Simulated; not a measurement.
# GaN (Fm-3m): converging a phonon calculation

Aim: how dense must the meshes and how high the cutoff be for the phonons of GaN (Fm-3m)?

Main program and level: unnamed code; DFT LDA, scalar-relativistic, plane waves, PAW; PAW set soft_1.

## Step 1: The structure

The structure is cubic, space group Fm-3m (No. 225). The conventional cell has a = 4.181 Å, b = 4.181 Å, c = 4.181 Å, α = 90.00°, β = 90.00°, γ = 90.00°. Nearest to Ga lie 6 N at 2.09 Å. N has 6 Ga at 2.09 Å nearest. Farther neighbours and most contacts between anions are not listed.

## Step 2: Relaxing to small forces for the phonons

Phonons need a cell at rest on their own settings, so the relaxation is repeated with tight tolerances on forces and stress, using the mesh and the filling of the phonon run that follows.

File input.yaml:

```yaml
crystal:
  lattice:
    - [0.0, 2.0905572122, 2.0905572122]
    - [2.0905572122, 0.0, 2.0905572122]
    - [2.0905572122, 2.0905572122, 0.0]
  atoms:
    - { symbol: Ga, position: [0.0, 0.0, 0.0] }
    - { symbol: "N", position: [0.5, 0.5, 0.5] }
kpoints:
  mp_grid: { grid: [12, 12, 12] }
hamiltonian:
  xc: lda
  pseudopotentials: { kind: paw, paw: { folder: soft_1 }, xc_functional: pbe }
scf:
  occupations: { method: fixed }
output:
  forces: true
  stress: true
  eigenvalues: true
relax:
  adjacent_minimum: "off"
  f_tol: 0.001
  max_steps: 60
  cell: { stress_tol: 0.01 }
```

The run is started by

```console
> dft run input.yaml --threads 4 --pin off --max-ram 10240MiB --backend cpu --events-out ev --progress --plain --runs-dir out
```

Numbers of over 12 decimals in the logs are rounded to 6 here.

The log of the run:

```text
Engine: dft, aarch64-unknown-linux-gnu
Pseudopotentials: kind: paw
Pseudopotential: Ga, paw, valence charge 13, recommended cutoff 420 eV (normal), soft_1/Ga.paw
Pseudopotential: N, paw, valence charge 5, recommended cutoff 420 eV (normal), soft_1/N.paw
Functional definition: SPW92
  exchange = slater_x
  correlation = pw_c
Crystal: 2 atoms, lattice volume = 18.273 Å³
[...]
--- Relaxed structure (1 steps of the walk, 1 accepted, 1 SCFs on fresh bases) ---
  F+E_penalty+E_count = -4081.21611138 eV   max|allowed force component| = 3.326e-29 eV/Å   (the final SCF, on the basis selected at the relaxed cell)
  cell:  # Å, volume = 18.2733 Å³
    - [0.0, 2.0905572122, 2.0905572122]
    - [2.0905572122, 0.0, 2.0905572122]
    - [2.0905572122, 2.0905572122, 0.0]
  atoms:
    - { symbol: Ga, position: [0.0, 0.0, 0.0] }
    - { symbol: N, position: [0.500000, 0.500000, 0.500000] }
[key lines of the parts left out:]
SCF converged after 5 iterations
Free energy (F): -4081.216111 eV
Fermi energy:    13.401178 eV
P = ⅓ Tr σ = -0.0026 GPa (-0.026 kbar)
```

Wall time 1.3 s (4 threads of Arm Neoverse V1, shared host); peak memory 0.28 GiB; 3.7 s of CPU time.

Little changed from the start: no atom moved by 0.005 Å and no cell edge by 0.1 %.

Numbers from this step:

* pressure: -0.002648 GPa
* gap on the k-mesh: 0.6005 eV
* volume per atom: 9.137 Å³
* direct gap on mesh: 3.228 eV

The forces vanish by symmetry and the pressure is -0.003 GPa, within the tolerances set. The cell now holds 9.14 Å³/atom.

## Step 3: Phonons on a q mesh

Stability and thermal properties need the whole zone. Linear response on a 4×4×4 q mesh gives force constants as far as a supercell of that size would, and the tensors from the zone-centre run are typed in so that the long-range dipole term is interpolated apart.

input.yaml, the sections that differ from step 2:

```yaml
output:
  eigenvalues: true
phonons:
  method: dfpt
  qmesh: [4, 4, 4]
  temperatures: { t_max: 1000, t_step: 50 }
  qpath:
    path:
      - [[0.0, 0.0, 0.0], [0.5, 0.0, 0.5], [0.625, 0.25, 0.625]]
      - [[0.375, 0.375, 0.75], [0.0, 0.0, 0.0], [0.5, 0.5, 0.5], [0.5, 0.25, 0.75], [0.5, 0.0, 0.5]]
    npoints: 10
  non_analytic_term:
    high_frequency_dielectric_tensor: [[7.9174, 0.0, 0.0], [0.0, 7.9174, 0.0], [0.0, 0.0, 7.9174]]
    born_effective_charges:
      - { species: Ga, tensor: [[3.545, 0.0, 0.0], [0.0, 3.545, 0.0], [0.0, 0.0, 3.545]] }
      - { species: "N", tensor: [[-3.545, 0.0, 0.0], [0.0, -3.545, 0.0], [0.0, 0.0, -3.545]] }
    source: "zone-centre run at this cell"
# crystal, kpoints, hamiltonian, scf: as in step 2
# relax: removed
```

The log of the run:

```text
[...]
Crystal: 2 atoms, lattice volume = 18.273 Å³
Basis set: ecut = 420 eV, 339 PW (Γ), exchange–correlation on 40×40×40 points (8 copies of the dense FFT grid, shifted against one another)
Bands: 13, of which v1, the nominal top of the filled ones, is band 9 counted from 1 (8 counted from 0)
Symmetry: 48 space group operations
k-points: 72 of 1728
[...]
SCF iter   1: F=—  HF=-4081.682522 eV  |F-HF|=—  |Δ(HF+E_count)|=         —  Δρ=1.15e-1  dr2=1.68e0  ethr=3.10e-3  ⟨swp⟩=4.0  Hψ=4208  notcnv=0  defer=112
[...]
SCF iter   8: F=-4081.216112 eV  HF=-4081.216112 eV  |F-HF|=4.55e-13  |Δ(HF+E_count)|=  2.11e-10  Δρ=3.21e-7  dr2=7.42e-12  ethr=1.00e-12  ⟨swp⟩=5.8  Hψ=5856  notcnv=0
SCF 1 converged in 8 iterations: F = -4081.216112 eV  dr2 = 7.42e-12
[...]
NSCF: frozen V_eff on 72 k-points
[...]
DFPT response loops at q = (0, 0, 0) (fractional): preconditioner auto → none (the input reference at scf.mixing.eps_inf says where Resta's filter doesn't serve); β = 0.50; Broyden in place of MSR1
[...]
SCF converged after 8 iterations
Free energy (F): -4081.216112 eV
[...]
Internal energy: -4081.216112 eV  (E = F + TS)
E sigma→0 (E₀):  -4081.216112 eV
Fermi energy:    13.401178 eV
[...]
--- Band table (eV; the first three rows and the last of 72) ---
  k-point 0: bands = [... 5 lower, -0.6427, 12.8326, 12.8326, 12.8326, 16.0602, 28.1403, 28.1403, 28.1403]
  k-point 1: bands = [... 5 lower, -0.6536, 11.9931, 12.8510, 12.8510, 16.7346, 26.1609, 27.6371, 27.6371]
  k-point 2: bands = [... 5 lower, -0.6548, 10.3544, 12.9061, 12.9061, 17.8227, 24.2469, 26.2324, 26.2324]
  k-point 71: bands = [... 5 lower, 2.3391, 7.8243, 7.8243, 8.5930, 18.6176, 23.4390, 23.8196, 23.8196]
--- Phonons (Γ-DFPT): 2 representative perturbations + reference (Σ response iterations 7) ---
  ASR residual: 2.865e-4 → 0.000e0 eV/Å²; symmetrization residual: 3.229e-7 eV/Å²
  ASR residual per site (eV/Å²): 2.86e-4 7.00e-5
  Γ frequencies (cm⁻¹): 0.00 0.00 0.00 257.21 257.21 257.21
--- Phonons (arbitrary-q DFPT): 8 irreducible q on the 4×4×4 mesh ---
  q = [0.0000, 0.0000, 0.0000] (star 1, of the zone-centre solve; hermiticity 2.28e-7, symmetrization 2.35e-12): -0.00 -0.00 -0.00 257.21 257.21 257.21
  q = [0.0000, 0.0000, 0.2500] (star 8, 2 solved perturbations on 936 of 1728 k-point pairs; hermiticity 2.81e-8, symmetrization 1.68e-9): 118.22 118.22 260.91 260.91 266.36 658.84
[...]
q = [0.0000, 0.2500, 0.2500] (star 6, 4 solved perturbations in 1608 linear systems a pass and spin channel, the states on 510 of 1728 k-point pairs; hermiticity 9.79e-8, symmetrization 3.29e-8): 137.08 137.08 227.75 374.90 374.90 623.65
[...]
sum rule: each row above includes the acoustic sum rule's correction from the zone centre's row sums; it moved no ω² by more than (1.17 cm⁻¹)²
  mesh force constants: q→R imaginary residual 1.49e-18; ASR residual 2.865e-4 → 0.000e0 eV/Å²; symmetrization residual 7.105e-15 eV/Å²
  interpolated dispersion: 63 rows × 6 modes
  density of states and harmonic sums: on the 28×28×28 q-mesh, interpolated from the force constants of a 4×4×4 supercell (with the dipole–dipole term of supplied tensors)
  largest difference from the sums on the solved wave vectors: F 4.99e-3 eV, S 9.10e-6 and C_V 3.95e-6 eV/K
  zero-point energy: 0.122234 eV/cell   skipped modes (ω ≤ 0): 3   left out of the sums: 2.28e-5 of the cell's modes: C_V's classical limit lies that fraction below 3 k_B per atom; for a crystal, a wire or a layer, F and S can be off by more, and a phonons.interpolated_qmesh denser along its periods is the remedy for the sampling
```

It took 91 s on 4 threads; peak memory 1.4 GiB; 5.5 min of CPU time.

The column dr2 measures how far the density is from self-consistency, as an energy; F and HF (Harris–Foulkes) agree once it is small.

Numbers from this step:

- sum-rule residual before enforcement: 2.86e-4 eV/Å²
- lowest frequency on the path: 0 cm⁻¹
- point group: m-3m
- highest frequency on the path or at a solved wavevector: 659.6 cm⁻¹
- mean frequency: 328.6 cm⁻¹
- Debye temperature (second moment): 684 K
- logarithmic mean frequency: 288.4 cm⁻¹
- highest optical mode at the zone centre (no LO-TO term): 257.2 cm⁻¹
- lowest optical zone-centre mode: 257.2 cm⁻¹
- lowest mode on the q mesh (acoustic modes at Γ apart): 118.2 cm⁻¹
- zero-point energy per atom: 61.12 meV
- heat capacity at 300 K: 19.93 J/(mol atoms K)
- vibrational entropy at 300 K: 19.69 J/(mol atoms K)

Frequencies (cm⁻¹) solved at each irreducible wavevector; negative means imaginary. Frequencies by wavevector, by row:

```csv
q in reciprocal lattice units,star,mode 1,mode 2,mode 3,mode 4,mode 5,mode 6
0 0 0,1,0,0,0,257.2,257.2,257.2
0 0 0.25,8,118.2,118.2,260.9,260.9,266.4,658.8
0 0 -0.5,4,155.7,155.7,194.6,194.6,379.1,647.5
0 0.25 0.25,6,137.1,137.1,227.8,374.9,374.9,623.6
0 0.25 -0.5,24,162.4,194.2,279.4,358.9,465.2,611.3
0 0.25 -0.25,12,148.9,190.8,235.6,291.6,485.6,623.1
0 -0.5 -0.5,3,166.9,166.9,257.9,430.6,430.6,588.3
0.25 -0.5 -0.25,6,212.5,222.7,222.7,490.6,536.9,536.9
```

Interpolated from a 4×4×4 q mesh, with the LO-TO term (at Γ the limit along the path; where Γ stands inside the path, tables give the limit on arrival). The phonon branches at the labelled points (cm⁻¹):

| point | branch 1 | branch 2 | branch 3 | branch 4 | branch 5 | branch 6 |
| --- | --- | --- | --- | --- | --- | --- |
| Γ | 0 | 0 | 0 | 257 | 257 | 658 |
| halfway | 137 | 137 | 228 | 375 | 375 | 624 |
| X | 167 | 167 | 258 | 431 | 431 | 588 |
| halfway | 170 | 192 | 253 | 417 | 475 | 585 |
| U | 173 | 238 | 239 | 372 | 555 | 571 |
| jump to K | 173 | 238 | 239 | 372 | 555 | 571 |
| halfway | 121 | 167 | 226 | 270 | 409 | 635 |
| Γ | 0 | 0 | 0 | 257 | 257 | 658 |
| halfway | 118 | 118 | 261 | 261 | 266 | 659 |
| L | 156 | 156 | 195 | 195 | 379 | 648 |
| halfway | 169 | 191 | 300 | 321 | 452 | 626 |
| W | 212 | 223 | 223 | 491 | 537 | 537 |
| halfway | 188 | 192 | 248 | 461 | 467 | 579 |
| X | 167 | 167 | 258 | 431 | 431 | 588 |

The phonon branches as a text plot (rows in cm⁻¹):

```
    646 |****                   **********************
    618 |    *****          ****                      **
    591 |         *******  *                            *     ***
    563 |                ***                             *  **
    536 |                *  *                            ***
    508 |               *    **                         *
    481 |              *                               * *****
    453 |                      *                      *       *
    426 |        *******                                       **
    399 |       *       *       *                    *  *
    371 |      *         **      *             ******  *
    344 |    **            *                  *
    316 |   *                     **         *      ***
    289 |  *                ****    *                ***
    261 |**      ********  *    * ************     **   *     ***
    234 |      **        *** *****         *  *    *     *****
    206 |    **         *   ***   **           ****    *******
    179 |   *        ********  **         *         *****     ***
    151 |       *****        *** *            ********
    124 |  * ***                * ***    *  **
     96 |   *                    ****     **
     69 | **                        **  **
     41 | *                          *  *
     14 |*                            **
         Γ           X  U|K            Γ         L        W     X
```

Symmetry leaves 8 wavevectors to solve. The lowest mode among them, the acoustic zeros apart, lies at q = (0, 0, 0.25) and is real, 118 cm⁻¹.

## Step 4: Another q mesh, q mesh 2×2×2

The q mesh is changed to 2×2×2, to see how far the force constants must reach.

input.yaml, as its differences from that of step 3:

```diff
@@ -19,3 +19,3 @@
   method: dfpt
-  qmesh: [4, 4, 4]
+  qmesh: [2, 2, 2]
   temperatures: { t_max: 1000, t_step: 50 }
```

The log of the run:

```text
[...]
Crystal: 2 atoms, lattice volume = 18.273 Å³
Basis set: ecut = 420 eV, 339 PW (Γ), exchange–correlation on 40×40×40 points (8 copies of the dense FFT grid, shifted against one another)
Bands: 13, of which v1, the nominal top of the filled ones, is band 9 counted from 1 (8 counted from 0)
Symmetry: 48 space group operations
k-points: 72 of 1728
[...]
SCF iter   1: F=—  HF=-4081.682522 eV  |F-HF|=—  |Δ(HF+E_count)|=         —  Δρ=1.15e-1  dr2=1.68e0  ethr=3.10e-3  ⟨swp⟩=4.0  Hψ=4208  notcnv=0  defer=112
[...]
SCF iter   8: F=-4081.216112 eV  HF=-4081.216112 eV  |F-HF|=4.55e-13  |Δ(HF+E_count)|=  2.11e-10  Δρ=3.21e-7  dr2=7.42e-12  ethr=1.00e-12  ⟨swp⟩=5.8  Hψ=5856  notcnv=0
SCF 1 converged in 8 iterations: F = -4081.216112 eV  dr2 = 7.42e-12
[...]
SCF converged after 8 iterations
Free energy (F): -4081.216112 eV
[...]
Internal energy: -4081.216112 eV  (E = F + TS)
E sigma→0 (E₀):  -4081.216112 eV
Fermi energy:    13.401178 eV
[...]
--- Band table (eV; the first three rows and the last of 72) ---
  k-point 0: bands = [... 5 lower, -0.6427, 12.8326, 12.8326, 12.8326, 16.0602, 28.1403, 28.1403, 28.1403]
  k-point 1: bands = [... 5 lower, -0.6536, 11.9931, 12.8510, 12.8510, 16.7346, 26.1609, 27.6371, 27.6371]
  k-point 2: bands = [... 5 lower, -0.6548, 10.3544, 12.9061, 12.9061, 17.8227, 24.2469, 26.2324, 26.2324]
  k-point 71: bands = [... 5 lower, 2.3391, 7.8243, 7.8243, 8.5930, 18.6176, 23.4390, 23.8196, 23.8196]
[...]
ASR residual: 2.865e-4 → 0.000e0 eV/Å²; symmetrization residual: 3.229e-7 eV/Å²
  ASR residual per site (eV/Å²): 2.86e-4 7.00e-5
  Γ frequencies (cm⁻¹): 0.00 0.00 0.00 257.21 257.21 257.21
--- Phonons (arbitrary-q DFPT): 3 irreducible q on the 2×2×2 mesh ---
[...]
interpolated dispersion: 63 rows × 6 modes
[...]
```

The job ended after 14 s (4 threads; peak memory 0.59 GiB; 50 s of CPU time).

This step gave:

```yaml
highest_frequency_on_the_path_or_at_a_solved_wavevector: 657.7 cm⁻¹
mean_frequency: 312.4 cm⁻¹
lowest_mode_on_the_q_mesh_acoustic_modes_at_gamma_apart: 155.7 cm⁻¹
```

Frequencies (cm⁻¹) solved at each irreducible wavevector; negative means imaginary. Frequencies by wavevector, by row:

```
q in reciprocal lattice units  star  mode 1  mode 2  mode 3  mode 4  mode 5  mode 6
                        0 0 0     1       0       0       0   257.2   257.2   257.2
                     0 0 -0.5     4   155.7   155.7   194.6   194.6   379.1   647.5
                  0 -0.5 -0.5     3   166.9   166.9   257.9   430.6   430.6   588.3
```

Interpolated from a 2×2×2 q mesh, rough between the solved points, with the LO-TO term (at Γ the limit along the path; where Γ stands inside the path, tables give the limit on arrival). The phonon branches at the labelled points (cm⁻¹):

| point | branch 1 | branch 2 | branch 3 | branch 4 | branch 5 | branch 6 |
| --- | --- | --- | --- | --- | --- | --- |
| Γ | 0 | 0 | 0 | 257 | 257 | 658 |
| halfway | 148 | 148 | 238 | 328 | 328 | 599 |
| X | 167 | 167 | 258 | 431 | 431 | 588 |
| halfway | 162 | 195 | 256 | 414 | 450 | 571 |
| U | 148 | 250 | 250 | 368 | 497 | 525 |
| jump to K | 148 | 250 | 250 | 368 | 497 | 525 |
| halfway | 114 | 174 | 202 | 275 | 333 | 624 |
| Γ | 0 | 0 | 0 | 257 | 257 | 658 |
| halfway | 110 | 110 | 228 | 228 | 262 | 655 |
| L | 156 | 156 | 195 | 195 | 379 | 648 |
| halfway | 152 | 190 | 302 | 327 | 378 | 591 |
| W | 204 | 232 | 232 | 424 | 491 | 491 |
| halfway | 186 | 192 | 254 | 427 | 444 | 557 |
| X | 167 | 167 | 258 | 431 | 431 | 588 |

The phonon branches as a text plot (rows in cm⁻¹):

```
    644 |***                     *******************
    617 |   ***                **                   **
    589 |      ********      **                       *        **
    562 |              **   *                          *      *
    534 |                ***                            *   **
    507 |                 *                              * *
    480 |               ** *                             ***
    452 |              *    *                           *   ***
    425 |           ****                               * ********
    397 |        ***    *    **
    370 |       *        **    *               ****** * *
    343 |                  *    *             *      * *
    315 |    ***             **  *           *        **
    288 |   *              **  ** **                *   *
    260 |***    ***********  **     ******  *        *      *****
    233 |      *         * **    ****     ***      **    ***
    206 |    **        **    *****         * ******    *******
    178 |        ******         * **      *         *** *    ****
    151 |   *  **      *****     *            **********
    123 |  * **             ***** ***    *   *
     96 |   *                    *         **
     69 | **                      ****  * *
     41 | *                         **   *
     14 |*                           ****
         Γ           X  U|K            Γ         L        W     X
```

The mean frequency is 312.4 cm⁻¹, -16.2 cm⁻¹ against the base run.

The highest branch reaches 658 cm⁻¹ on this path, at Γ. No branch goes imaginary on this path.

## Step 5: Another q mesh, q mesh 3×3×3

The q mesh is changed to 3×3×3, to see how far the force constants must reach.

input.yaml, as its differences from that of step 4:

```diff
@@ -19,3 +19,3 @@
   method: dfpt
-  qmesh: [2, 2, 2]
+  qmesh: [3, 3, 3]
   temperatures: { t_max: 1000, t_step: 50 }
```

The log of the run:

```text
[...]
Crystal: 2 atoms, lattice volume = 18.273 Å³
Basis set: ecut = 420 eV, 339 PW (Γ), exchange–correlation on 40×40×40 points (8 copies of the dense FFT grid, shifted against one another)
Bands: 13, of which v1, the nominal top of the filled ones, is band 9 counted from 1 (8 counted from 0)
Symmetry: 48 space group operations
k-points: 72 of 1728
[...]
k-point 71: bands = [... 5 lower, 2.3391, 7.8243, 7.8243, 8.5930, 18.6176, 23.4390, 23.8196, 23.8196]
[...]
ASR residual: 2.865e-4 → 0.000e0 eV/Å²; symmetrization residual: 3.229e-7 eV/Å²
  ASR residual per site (eV/Å²): 2.86e-4 7.00e-5
  Γ frequencies (cm⁻¹): 0.00 0.00 0.00 257.21 257.21 257.21
--- Phonons (arbitrary-q DFPT): 4 irreducible q on the 3×3×3 mesh ---
[...]
interpolated dispersion: 63 rows × 6 modes
[...]
[key lines of the parts left out:]
SCF converged after 8 iterations
Free energy (F): -4081.216112 eV
Fermi energy:    13.401178 eV
```

Run time: 40 s. Hardware: 4 threads; peak memory 0.88 GiB; 2.4 min of CPU time.

The mean frequency is 326.2 cm⁻¹, -2.4 cm⁻¹ against the base run.

## Step 6: Another q mesh, q mesh 6×6×6

The q mesh is changed to 6×6×6, to see how far the force constants must reach.

input.yaml, as its differences from that of step 5:

```diff
@@ -19,3 +19,3 @@
   method: dfpt
-  qmesh: [3, 3, 3]
+  qmesh: [6, 6, 6]
   temperatures: { t_max: 1000, t_step: 50 }
```

The log of the run:

```text
[...]
Crystal: 2 atoms, lattice volume = 18.273 Å³
Basis set: ecut = 420 eV, 339 PW (Γ), exchange–correlation on 40×40×40 points (8 copies of the dense FFT grid, shifted against one another)
Bands: 13, of which v1, the nominal top of the filled ones, is band 9 counted from 1 (8 counted from 0)
Symmetry: 48 space group operations
k-points: 72 of 1728
[...]
k-point 71: bands = [... 5 lower, 2.3391, 7.8243, 7.8243, 8.5930, 18.6176, 23.4390, 23.8196, 23.8196]
[...]
ASR residual: 2.865e-4 → 0.000e0 eV/Å²; symmetrization residual: 3.229e-7 eV/Å²
  ASR residual per site (eV/Å²): 2.86e-4 7.00e-5
  Γ frequencies (cm⁻¹): 0.00 0.00 0.00 257.21 257.21 257.21
--- Phonons (arbitrary-q DFPT): 16 irreducible q on the 6×6×6 mesh ---
[...]
interpolated dispersion: 63 rows × 6 modes
[...]
[key lines of the parts left out:]
SCF converged after 8 iterations
Free energy (F): -4081.216112 eV
Fermi energy:    13.401178 eV
```

Elapsed: 4.8 min, on 4 threads; peak memory 1.4 GiB; 17 min of CPU time.

Frequencies (cm⁻¹) solved at each irreducible wavevector; negative means imaginary. Frequencies by wavevector, by row:

| q in reciprocal lattice units | star | mode 1 | mode 2 | mode 3 | mode 4 | mode 5 | mode 6 |
| --- | --- | --- | --- | --- | --- | --- | --- |
| 0 0 0 | 1 | 0 | 0 | 0 | 257.2 | 257.2 | 257.2 |
| 0 0 0.1667 | 8 | 88.3 | 88.3 | 188 | 265.3 | 265.3 | 660.2 |
| 0 0 0.3333 | 8 | 139.1 | 139.1 | 242.6 | 242.6 | 327 | 654.8 |
| 0 0 -0.5 | 4 | 155.7 | 155.7 | 194.6 | 194.6 | 379.1 | 647.5 |
| 0 0.1667 0.1667 | 6 | 110.3 | 110.3 | 172.1 | 328.6 | 328.6 | 642 |
| 0 0.1667 0.3333 | 24 | 142.3 | 148.8 | 250.9 | 348.4 | 370.6 | 635.4 |
| 0 0.1667 -0.5 | 24 | 159.2 | 178.3 | 294.9 | 301.4 | 416.7 | 631.9 |
| 0 0.1667 -0.3333 | 24 | 150.1 | 179.1 | 227.1 | 303.9 | 443 | 633.3 |
| 0 0.1667 -0.1667 | 12 | 116.3 | 148.1 | 227.8 | 248.7 | 398 | 646.9 |
| 0 0.3333 0.3333 | 6 | 154.1 | 154.1 | 254.7 | 406.9 | 406.9 | 605.6 |
| 0 0.3333 -0.5 | 24 | 164.9 | 195.4 | 259.9 | 399.4 | 480.5 | 591.2 |
| 0 0.3333 -0.3333 | 12 | 164.6 | 225.8 | 270.7 | 329.2 | 544.6 | 583.6 |
| 0 -0.5 -0.5 | 3 | 166.9 | 166.9 | 257.9 | 430.6 | 430.6 | 588.3 |
| 0.1667 0.3333 -0.5 | 24 | 163.7 | 186.1 | 269.8 | 359.2 | 473.3 | 610.1 |
| 0.1667 0.3333 -0.3333 | 24 | 177.6 | 208.2 | 271.6 | 398 | 504.4 | 595.1 |
| 0.1667 -0.5 -0.3333 | 12 | 199.9 | 201.8 | 241.4 | 479 | 496 | 565.1 |

The mean frequency is 329.4 cm⁻¹, +0.8 cm⁻¹ against the base run.

[end of part 1 of 4]

[Logs are printed without paths, hosts, clocks, repeated set-up lines and the standing remarks that a program may print on its own settings, such as how far it seeks lower states.]

[Hosts, paths, dates, database ids (printed as entryN), source tags and the programs' standing remarks are cut or masked in the printed files.]
